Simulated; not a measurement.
## GaN (F-43m): stress along the axis against strain, fitted and tested on a withheld row

System: GaN (F-43m), 1 N and 1 Ga in the cell. From the study “GaN (F-43m): modes against uniaxial strain along [001]”.

Method: DFT PBE, scalar-relativistic, plane waves, PAW; PAW set soft_1. Settings shared by all rows: cutoff 420 eV. Only the zone centre was solved, so an instability at another wavevector cannot show here.

Stress is positive in compression; energies are extrapolated to zero smearing, and E0 is that at rest; the edges not held and the atoms are relaxed in each cell.

Results; the value marked ? is withheld:

| strain (%) | stress along the axis (GPa) |
| --- | --- |
| -4 | 5.88 |
| -3 | 4.54 |
| -2 | 3.11 |
| -1 | ? |
| 0 | 0.01 |
| 1 | -1.68 |
| 2 | -3.44 |
| 3 | -5.28 |
| 4 | -7.18 |

Fit the rows given and predict the stress along the axis at strain = -1 %.

**Law.** Hooke's law makes the stress proportional to the strain at first, and higher-order elasticity bends the line, so a cubic is fitted; stress is positive in compression. In symbols, σ = c0 + c1 x + c2 x² + c3 x³, x in %, with stress along the axis in GPa.

**Fit.** Least squares on 8 rows gives c0 = 0.0016193, c1 = -1.6404, c2 = -0.040899 and c3 = 4.8458e-4.

| strain (%) | computed | fit | computed − fit |
| --- | --- | --- | --- |
| -4 | 5.88 | 5.878 | 0.002 |
| -3 | 4.54 | 4.542 | -0.002 |
| -2 | 3.11 | 3.115 | -0.005 |
| 0 | 0.01 | 0.002 | 0.008 |
| 1 | -1.68 | -1.679 | -0.001 |
| 2 | -3.44 | -3.439 | -0.001 |
| 3 | -5.28 | -5.275 | -0.005 |
| 4 | -7.18 | -7.183 | 0.003 |

The slope at zero strain gives a Young’s modulus of −100 c1 = 164 GPa along [001].

**Prediction.** At strain = -1 % the law predicts 1.601 GPa. The computed value is 1.60 GPa, within one unit of its last digit of the prediction. The row lies between fitted rows, so this is an interpolation. The miss is of the size of the rounding of the printed values.

Measured cost of this study's runs, whether or not they are used above (PBE, GaN, 2 atoms, cutoff 420 eV), all on 4 threads of Intel Xeon Platinum 8375C at 2.90GHz (Ice Lake), shared host:

| run | k-mesh | runs | wall time |
| --- | --- | --- | --- |
| cell relaxation | 10×10×10 | 1 | 3.8 s |
| cell relaxation | 16×16×16 | 9 | 2.3 to 19 s each |
| DFPT phonons | 16×16×16 | 9 | 28 s to 1.7 min each |

[Hosts, paths, dates, database ids (printed as entryN), source tags and the programs' standing remarks are cut or masked in the printed files.]
